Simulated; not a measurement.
**CsPbF3 (Pm-3m): relaxing the cell for a phonon run**

The structure is cubic, space group Pm-3m (No. 221). Conventional cell: a = 4.814 Å, b = 4.814 Å, c = 4.814 Å, α = 90.00°, β = 90.00°, γ = 90.00°. Nearest to Cs lie 12 F at 3.40 Å. Pb has 6 F at 2.41 Å nearest. F has 2 Pb at 2.41 Å and 4 Cs at 3.40 Å nearest. Farther neighbours and most contacts between anions are not listed.

| Quantity | Value |
| --- | --- |
| method | DFT PBEsol, scalar-relativistic, plane waves, PAW; PAW set soft_1 |
| program | unnamed code |
| settings of one run | cutoff 420 eV, 6×6×6 k-mesh, fixed occupations, PAW set soft 1 |
| cost | 3 runs, 9.3 s in all on 4 threads of Arm Neoverse V2, shared host (the runs of this entry) |
| notes | Spin-orbit coupling is left out, which can matter for the heavy elements here. The PAW files were made for PBE and serve the other functionals too. |
| space group after relaxation (within 0.01 Å) | Pm-3m |
| lattice constant a | 4.814 Å |
| lattice constant b | 4.814 Å |
| lattice constant c | 4.814 Å |
| volume per atom | 22.3 Å³ |
| gap on the k-mesh | 2.63 eV |

The forces vanish by symmetry and the pressure is 0.004 GPa, within the tolerances set. The cell now holds 22.32 Å³/atom. The relaxation keeps the symmetry of its start, so it says nothing on stability against lower symmetry.

[Hosts, paths, dates, database ids (printed as entryN), source tags and the programs' standing remarks are cut or masked in the printed files.]
